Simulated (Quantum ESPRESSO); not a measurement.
Entries from a set of simulations; values are calculated unless marked as measured.

## Magnetic state of Cr2CdS4 from several starts

It takes space group Fd-3m (No. 227, cubic). The conventional cell has a = 10.217 Å, b = 10.217 Å, c = 10.217 Å, α = 90.00°, β = 90.00°, γ = 90.00°. Nearest to Cr lie 6 S at 2.42 Å. Cd has 4 S at 2.47 Å nearest. S has 3 Cr at 2.42 Å and 1 Cd at 2.47 Å nearest. Farther neighbours and most contacts between anions are not listed.

| Item | Value |
| --- | --- |
| method | PBE with U = 3.5 eV on Cr d (ortho-atomic projectors); plane waves with GBRV 1.5 PBE potentials, no spin-orbit coupling, projections on orthogonalised atomic orbitals (and 2 further levels or steps) |
| program | Quantum ESPRESSO 7.5 |
| settings of one run | GBRV 1.5 PBE, cutoff 544.23 eV, 6×6×6 k-mesh, 92 bands, fermi-dirac occupations, smearing width 0.1 eV, collinear spin, SCF threshold 2.80e-8, Hubbard form dudarev, Hubbard projectors ortho-atomic, starting moments on Cr, summing to 12 μB |
| cost | 6 runs, 63 min in all on 4 MPI ranks of Arm Neoverse N1, shared host (the runs of this entry) |
| lowest state found | ferromagnetic (from ferro ++++) |
| largest site moment | 2.96 μB |
| next state with moments | ferrimagnetic, 43.2 meV a seeded atom higher |

The largest moment reads 2.96 μB in the sphere and 3.40 μB by Löwdin projection; a site moment hangs on how space is shared out. Only these 3 starts were compared; other wavevectors, canted and longer-period orders were not.

[Hosts, paths, dates, database ids (printed as entryN), source tags and the programs' standing remarks are cut or masked in the printed files.]

[Where a cell is said to come from a database of computed structures, the database is the Materials Project.]
